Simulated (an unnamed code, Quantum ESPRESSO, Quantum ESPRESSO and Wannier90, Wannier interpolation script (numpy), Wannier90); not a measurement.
# HgPd: spin Hall conductivity from Wannier functions

Wanted: a Wannier model of HgPd with spin–orbit coupling and its spin Hall conductivity.

Method: PBE, plane waves, spinors with spin–orbit coupling; Wannier interpolation, in Quantum ESPRESSO and Wannier90.

Most raw output is cut from this account.

In doubt: a PseudoDojo file used here is known to give poor structures and forces, which bears on pressures, cells, forces and phonons.

## (1) The starting structure

Symmetry: P4/mmm, No. 123, tetragonal system. The conventional cell has a = 3.026 Å, b = 3.026 Å, c = 3.702 Å, α = 90.00°, β = 90.00°, γ = 90.00°. Nearest to Hg lie 8 Pd at 2.83 Å and 4 Hg at 3.03 Å. Nearest to Pd lie 8 Hg at 2.83 Å and 4 Pd at 3.03 Å. Farther neighbours are not listed.

Coordinates:

```cif
data_structure
_symmetry_space_group_name_H-M 'P 1'
_symmetry_Int_Tables_number 1
_cell_length_a 3.0260
_cell_length_b 3.0260
_cell_length_c 3.7020
_cell_angle_alpha 90.000
_cell_angle_beta 90.000
_cell_angle_gamma 90.000
_cell_volume 33.90
loop_
_atom_site_label
_atom_site_type_symbol
_atom_site_fract_x
_atom_site_fract_y
_atom_site_fract_z
_atom_site_occupancy
Hg1 Hg 0.00000 0.00000 0.00000 1
Pd2 Pd 0.50000 0.50000 0.50000 1
```

The cell is taken from the Crystallography Open Database. 

## (2) SCF on spinors

A spin Hall current needs spin–orbit coupling here, so the states are spinors from the start. The run fixes the density and the energy scale for the windows of the Wannier step.

Input file scf.in:

```
&control
  calculation = 'scf', prefix = 'w', outdir = './tmp', pseudo_dir = './pseudo'
/
&system
  ibrav = 0, nat = 2, ntyp = 2
  ecutwfc = 70
  occupations = 'smearing', smearing = 'fd', degauss = 0.003675
  nbnd = 55
  noncolin = .true., lspinorb = .true.
/
&electrons
  conv_thr = 1e-09, mixing_beta = 0.4, mixing_mode = 'plain', electron_maxstep = 100
/
CELL_PARAMETERS angstrom
 3.02600000 0.00000000 0.00000000
 0.00000000 3.02600000 0.00000000
 0.00000000 0.00000000 3.70200000
ATOMIC_SPECIES
 Hg 1.0 Hg.upf
 Pd 1.0 Pd.upf
ATOMIC_POSITIONS crystal
 Hg 0.00000000 0.00000000 0.00000000
 Pd 0.50000000 0.50000000 0.50000000
K_POINTS automatic
 7 7 6 0 0 0
```

Started as:

```
$ OMP_NUM_THREADS=1 mpirun -n 2 pw.x -nk 2 -in scf.in > scf.out
```

Run time: 43 s. Hardware: 2 MPI ranks of Intel Xeon 6975P-C (Granite Rapids), shared host.

Read from the output:

| Quantity | Value |
| --- | --- |
| Fermi energy | 19.92 eV |

The run, held to time reversal, converged; its Fermi energy lies at 19.92 eV on this program's zero.

## (3) Reference path

A path that lies mostly off the mesh serves as the test of the interpolation.

Input file bands.in:

```
&control
  calculation = 'bands', prefix = 'w', outdir = './tmp', pseudo_dir = './pseudo', verbosity = 'low'
/
&system
  ibrav = 0, nat = 2, ntyp = 2
  ecutwfc = 70
  occupations = 'smearing', smearing = 'fd', degauss = 0.003675
  nbnd = 55
  noncolin = .true., lspinorb = .true.
/
&electrons
  conv_thr = 1e-09, mixing_beta = 0.4, mixing_mode = 'plain', electron_maxstep = 100, diago_full_acc = .true.
/
CELL_PARAMETERS angstrom
 3.02600000 0.00000000 0.00000000
 0.00000000 3.02600000 0.00000000
 0.00000000 0.00000000 3.70200000
ATOMIC_SPECIES
 Hg 1.0 Hg.upf
 Pd 1.0 Pd.upf
ATOMIC_POSITIONS crystal
 Hg 0.00000000 0.00000000 0.00000000
 Pd 0.50000000 0.50000000 0.50000000
K_POINTS crystal_b
6
 0.00000000 0.00000000 0.00000000 10
 0.00000000 0.50000000 0.00000000 10
 0.50000000 0.50000000 0.00000000 10
 0.00000000 0.00000000 0.00000000 10
 0.00000000 0.00000000 0.50000000 10
 0.00000000 0.50000000 0.50000000 10
```

Started as:

```
$ OMP_NUM_THREADS=1 mpirun -n 2 pw.x -nk 2 -in bands.in > bands.out
```

The job ended after 31 s (2 MPI ranks).

## (4) Non-self-consistent run

This interface needs every point of a uniform mesh, without symmetry, and many empty states for the outer window.

Input file nscf.in:

```
&control
  calculation = 'nscf', prefix = 'w', outdir = './tmp', pseudo_dir = './pseudo', verbosity = 'low'
/
&system
  ibrav = 0, nat = 2, ntyp = 2
  ecutwfc = 70
  occupations = 'smearing', smearing = 'fd', degauss = 0.003675
  nbnd = 90
  noncolin = .true., lspinorb = .true.
  nosym = .true., noinv = .true.
/
&electrons
  conv_thr = 1e-09, mixing_beta = 0.4, mixing_mode = 'plain', electron_maxstep = 100, diago_full_acc = .true.
/
CELL_PARAMETERS angstrom
 3.02600000 0.00000000 0.00000000
 0.00000000 3.02600000 0.00000000
 0.00000000 0.00000000 3.70200000
ATOMIC_SPECIES
 Hg 1.0 Hg.upf
 Pd 1.0 Pd.upf
ATOMIC_POSITIONS crystal
 Hg 0.00000000 0.00000000 0.00000000
 Pd 0.50000000 0.50000000 0.50000000
K_POINTS crystal
100
 0.0000000000 0.0000000000 0.0000000000 0.01000000
 0.0000000000 0.0000000000 0.2500000000 0.01000000
 0.0000000000 0.0000000000 0.5000000000 0.01000000
 ... (the rest of the uniform mesh)
```

Started as:

```
$ OMP_NUM_THREADS=1 mpirun -n 2 pw.x -nk 2 -in nscf.in > nscf.out
```

The job ended after 2.1 min (2 MPI ranks).

## (5) The interface to Wannier90

Overlaps between neighbouring points give spreads and the position operator; the spin matrices serve the spin current.

Input file pw2wan.in:

```
&inputpp
  outdir = './tmp', prefix = 'w', seedname = 'w'
  write_mmn = .true., write_amn = .true., write_spn = .true., spn_formatted = .true.
/
```

Started as:

```
$ OMP_NUM_THREADS=1 mpirun -n 2 pw2wannier90.x -in pw2wan.in > pw2wannier90.out
```

The job ended after 29 s (2 MPI ranks; 58 s of CPU time).

## (6) Wannier90

The subspace is chosen for smoothness across the zone with the frozen states kept; with no localisation steps the functions are the projections of the trial orbitals on that subspace.

Input file w.win:

```
num_wann = 36
num_bands = 74
exclude_bands = 1-16
dis_win_max = 57.63
dis_froz_max = 22.92
dis_num_iter = 100
dis_conv_tol = 1e-7
dis_mix_ratio = 0.8
num_iter = 0
conv_tol = 1e-6
conv_window = 4
num_print_cycles = 50
guiding_centres = true
spinors = true
spn_formatted = true
write_u_matrices = true
begin projections
f=0.000000,0.000000,0.000000:s;p;d
f=0.500000,0.500000,0.500000:s;p;d
end projections
begin unit_cell_cart
ang
 3.02600000 0.00000000 0.00000000
 0.00000000 3.02600000 0.00000000
 0.00000000 0.00000000 3.70200000
end unit_cell_cart
begin atoms_frac
Hg 0.00000000 0.00000000 0.00000000
Pd 0.50000000 0.50000000 0.50000000
end atoms_frac
mp_grid = 5 5 4
begin kpoints
 0.0000000000 0.0000000000 0.0000000000
 0.0000000000 0.0000000000 0.2500000000
 0.0000000000 0.0000000000 0.5000000000
 ... (the rest of the uniform mesh)
end kpoints
```

Started as:

```
$ OMP_NUM_THREADS=1 mpirun -n 2 wannier90.x w > wannier90.out
```

Read from the output:

```
gauge-invariant spread : 26.82 Å²
diagonal spread        : 3.12e-4 Å²
off-diagonal spread    : 19.52 Å²
total spread           : 46.34 Å²
```

## (7) Check of the interpolation

Before any sum the model is held against the path.

Input file w.win:

```
(the same file with)
geninterp = true
```

Started as:

```
$ OMP_NUM_THREADS=1 postw90.x w > geninterp.out
```

Wannier model against the run's bands. The electronic bands at the labelled points (eV, zero at the Fermi level; # counts the bands kept):

```tsv
point	#9	#10	#11	#12	#13	#14	#15	#16
Γ	-1.80	-1.80	-1.71	-1.71	-1.37	-1.37	2.32	2.32
halfway	-2.70	-2.70	-2.17	-2.17	-1.84	-1.84	3.07	3.07
X	-3.58	-3.58	-2.65	-2.65	-2.11	-2.11	0.11	0.11
halfway	-2.61	-2.61	-1.96	-1.96	-1.58	-1.58	0.18	0.18
M	-1.72	-1.72	-1.00	-1.00	-0.63	-0.63	0.18	0.18
halfway	-2.62	-2.62	-2.42	-2.42	-1.77	-1.77	4.00	4.00
Γ	-1.80	-1.80	-1.71	-1.71	-1.37	-1.37	2.32	2.32
halfway	-2.31	-2.31	-2.05	-2.05	-1.59	-1.59	-0.56	-0.56
Z	-2.79	-2.79	-2.45	-2.45	-1.94	-1.94	-1.71	-1.71
halfway	-2.26	-2.26	-2.05	-2.05	-1.75	-1.75	-1.49	-1.49
R	-1.76	-1.76	-1.71	-1.71	-1.44	-1.44	-0.89	-0.89
```

The same for DFT:

```tsv
point	#9	#10	#11	#12	#13	#14	#15	#16
Γ	-1.80	-1.80	-1.71	-1.71	-1.37	-1.37	2.32	2.32
X	-3.65	-3.65	-2.65	-2.65	-2.11	-2.11	0.07	0.07
M	-1.72	-1.72	-0.99	-0.99	-0.68	-0.68	0.09	0.09
Γ	-1.80	-1.80	-1.71	-1.71	-1.37	-1.37	2.32	2.32
Z	-2.79	-2.79	-2.45	-2.45	-1.94	-1.94	-1.71	-1.71
R	-1.82	-1.82	-1.71	-1.71	-1.45	-1.45	-0.93	-0.93
```

This step gave:

* miss along the path near the Fermi energy, r.m.s.: 0.0357 eV
* miss along the path near the Fermi energy, largest: 0.0833 eV

## (8) Berry-phase sums

Now the model is summed over the zone. Several meshes show the convergence; the finer ones use the symmetry of the state to skip equivalent points.

A script takes Wannier90's subspace and gauge as they are, with no iterations of its own, and reads the exact spin matrices. Pairs of states closer than 0.02 eV are damped in the spin and orbital sums (the key broadening serves the optics alone). Meshes are rounded to multiples of the Wannier mesh, and the results are averaged over the point group, which imposes its zeros and equalities. 

Input file berry.in:

```
seed = w
model = wannier90
reduce_mesh = true
fermi_energy = 19.91746
temperature = 300
threads = 2
electrons = 22
meshes = 20 20 16  45 45 36  70 70 56
outer_window = 9.85 57.63
frozen_window = 9.85 22.92
broadening = 0.1
```

Started as:

```
$ python berry.py berry.in
```

It took 59 s on 2 threads; peak memory 0.45 GiB; 1.9 min of CPU time.

Counting electrons on the dense mesh moves the Fermi energy by -145 meV from the typed one; the mesh and smearing of the self-consistent run and the miss of the model all enter. All sums of the script use the moved value.

The model follows the run's bands within 1.5 eV of the Fermi energy to 36 meV r.m.s. and 83 meV at worst, inside the 50 and 400 meV that were set as limits.

On the meshes from coarse to fine the spin Hall component z:xy at 300 K reads 360, 361 and 360 (hbar/e) S/cm. The last step changes it by under 1 %, so at the Fermi energy the sum has settled for this model.

T = 300 K, mesh [70, 70, 56]. The spin Hall conductivity by shift of the Fermi energy, zero at the neutral filling; values in (hbar/e) S/cm:

```tsv
shift of the Fermi energy (eV)	z:xy	x:yz	y:zx
-1.50	534	1075	1141
-1.35	427	726	808
-1.20	305	543	603
-1.05	248	463	514
-0.95	227	431	482
-0.80	210	398	448
-0.65	218	362	402
-0.50	248	329	358
-0.35	293	305	323
-0.20	324	284	295
-0.05	351	264	270
0.00	360	258	263
0.05	368	252	255
0.20	392	235	233
0.35	374	216	212
0.50	324	197	193
0.65	287	179	176
0.80	259	162	158
0.95	238	145	142
1.05	228	135	132
1.20	216	120	118
1.35	208	106	104
1.50	209	90.8	91.3
```

The orbital current is built from atom-centred L of all projected shells; its size, and at times its sign, hang on that choice and on the model.

T = 300 K, mesh [70, 70, 56]. Table of orbital Hall conductivity by shift of the Fermi energy, zero at the neutral filling; values in (hbar/e) S/cm:

```tsv
shift of the Fermi energy (eV)	z:xy	x:yz	y:zx
-1.50	-585	-760	-34.1
-1.40	-1024	-1225	-583
-1.35	-1107	-1300	-675
-1.25	-1176	-1274	-740
-1.20	-1185	-1236	-745
-1.10	-1182	-1154	-734
-1.00	-1173	-1080	-717
-0.95	-1166	-1052	-706
-0.85	-1137	-1004	-669
-0.75	-1049	-963	-576
-0.70	-991	-936	-513
-0.60	-889	-890	-395
-0.55	-846	-869	-342
-0.45	-763	-825	-239
-0.35	-695	-793	-145
-0.30	-669	-783	-105
-0.20	-623	-767	-29.4
-0.10	-588	-755	37.1
-0.05	-572	-750	67.1
0.00	-558	-745	96.1
0.05	-546	-740	122
0.10	-535	-735	146
0.20	-518	-725	182
0.30	-505	-705	182
0.35	-493	-684	158
0.45	-464	-636	93.9
0.55	-436	-594	38.7
0.60	-423	-574	15
0.70	-398	-538	-27.3
0.75	-386	-521	-45.2
0.85	-365	-489	-78.6
0.95	-342	-461	-105
1.00	-331	-448	-118
1.10	-308	-423	-140
1.20	-282	-400	-158
1.25	-268	-390	-166
1.35	-236	-370	-180
1.40	-217	-360	-186
1.50	-172	-341	-194
```

Lorentzian half width 0.1 eV; sound only where both levels lie in the frozen window. Table of interband conductivity by photon energy:

```tsv
photon energy (eV)	Re xx = Re yy (S/cm)	Re zz (S/cm)
0.000	327	380
0.200	383	527
0.400	704	1694
0.600	1164	2258
0.800	2215	1383
1.000	2895	973
1.200	3053	853
1.400	3093	1001
1.600	3408	1427
1.800	3643	1951
2.000	3782	2776
2.200	3911	3672
2.400	3830	3645
2.600	3839	3679
2.800	3780	3685
3.000	3902	3559
3.200	3945	3275
3.400	4365	3272
3.600	4416	3460
3.800	4417	3583
4.000	4902	3505
4.200	4586	3430
4.400	4570	3388
4.600	4518	3381
4.800	4452	3373
5.000	4485	3468
5.200	4628	3659
5.400	4902	3900
5.600	5261	4179
5.800	5350	4396
6.000	4907	4399
```

## (9) Spin Hall conductivity by postw90

postw90 gives one component by its own formula, as a check of size and sign.

Input file w.win:

```
(the same file with)
berry = true
berry_task = shc
shc_method = qiao
berry_kmesh = 15 15 12
shc_alpha = 3
shc_beta = 1
shc_gamma = 2
kubo_adpt_smr = false
kubo_smr_fixed_en_width = 0.02
fermi_energy_min = 18.9175
fermi_energy_max = 20.9175
fermi_energy_step = 0.1
```

Started as:

```
$ OMP_NUM_THREADS=1 mpirun -n 2 postw90.x w > shc.out
```

T = 0 K, mesh [15, 15, 12]. The spin Hall conductivity, y:zx by shift of the Fermi energy, zero at the Fermi energy typed for the model:

```tsv
shift of the Fermi energy (eV)	spin Hall conductivity, y:zx ((hbar/e) S/cm)
-1.000	432
-0.900	382
-0.800	351
-0.700	345
-0.600	294
-0.500	280
-0.400	265
-0.300	235
-0.200	198
-0.100	191
0.000	184
0.100	180
0.200	174
0.300	166
0.400	137
0.500	92.8
0.600	89.3
0.700	80.6
0.800	96.6
0.900	93.4
1.000	74.7
```

The scan is centred on the Fermi energy typed for the model. At zero temperature and on this coarse mesh it is a rough check: at zero shift it gives 184, and the dense sum at 300 K gave 263 for this component, at a Fermi energy moved by -145 meV.

## (10) By hand

The volume an atom is 16.95 Å³, and its cube root, d = 2.57 Å, serves as a length scale. One conductance quantum over that length gives (e²/h)/d = 3.874×10⁻⁵ S / 2.57×10⁻⁸ cm = 1507 S/cm. The computed 360 (ħ/e) × S/cm is 0.24 of that. For a sample with a resistivity of 50 μΩ cm (σ = 2×10⁴ S/cm, a value assumed for the example) the spin Hall angle, θ = (2e/ħ) σ_s/σ, would be 2 × 360/20000 = 3.6 %; authors who leave out the factor 2 quote half of that.

## (11) What came out

| Item | Value |
| --- | --- |
| spin Hall conductivity z:xy (spin:current,field) at 300 K | 360 (hbar/e) S/cm |
| orbital Hall conductivity z:xy at 300 K, atom-centred L of all projected shells | -558 (hbar/e) S/cm |
| Wannier functions | 36, miss along the path 36 meV r.m.s. near the Fermi energy |

In words: The spin Hall conductivity z:xy is 360 (hbar/e) S/cm. Within ±1.0 eV this spin Hall component is largest in size, about 396, with the Fermi energy shifted by 0.25 eV; away from zero shift the mesh wasn't checked. Only the intrinsic part is computed; wherever there are carriers, scattering adds side-jump and skew parts of either sign.

[Logs and program files are shortened in this print: banners, set-up blocks, solver, clock and traceback lines can be left out without a mark of their own.]

[Logs are printed without paths, hosts, clocks, repeated set-up lines and the standing remarks that a program may print on its own settings, such as how far it seeks lower states.]

[Hosts, paths, dates, database ids (printed as entryN), source tags and the programs' standing remarks are cut or masked in the printed files.]

[Where a cell is said to come from a database of computed structures, the database is the Materials Project.]

[Lattice constants of own cells that a recipe calls measured were typed without a cited source.]

[This study's Quantum ESPRESSO runs used version 7.5.]
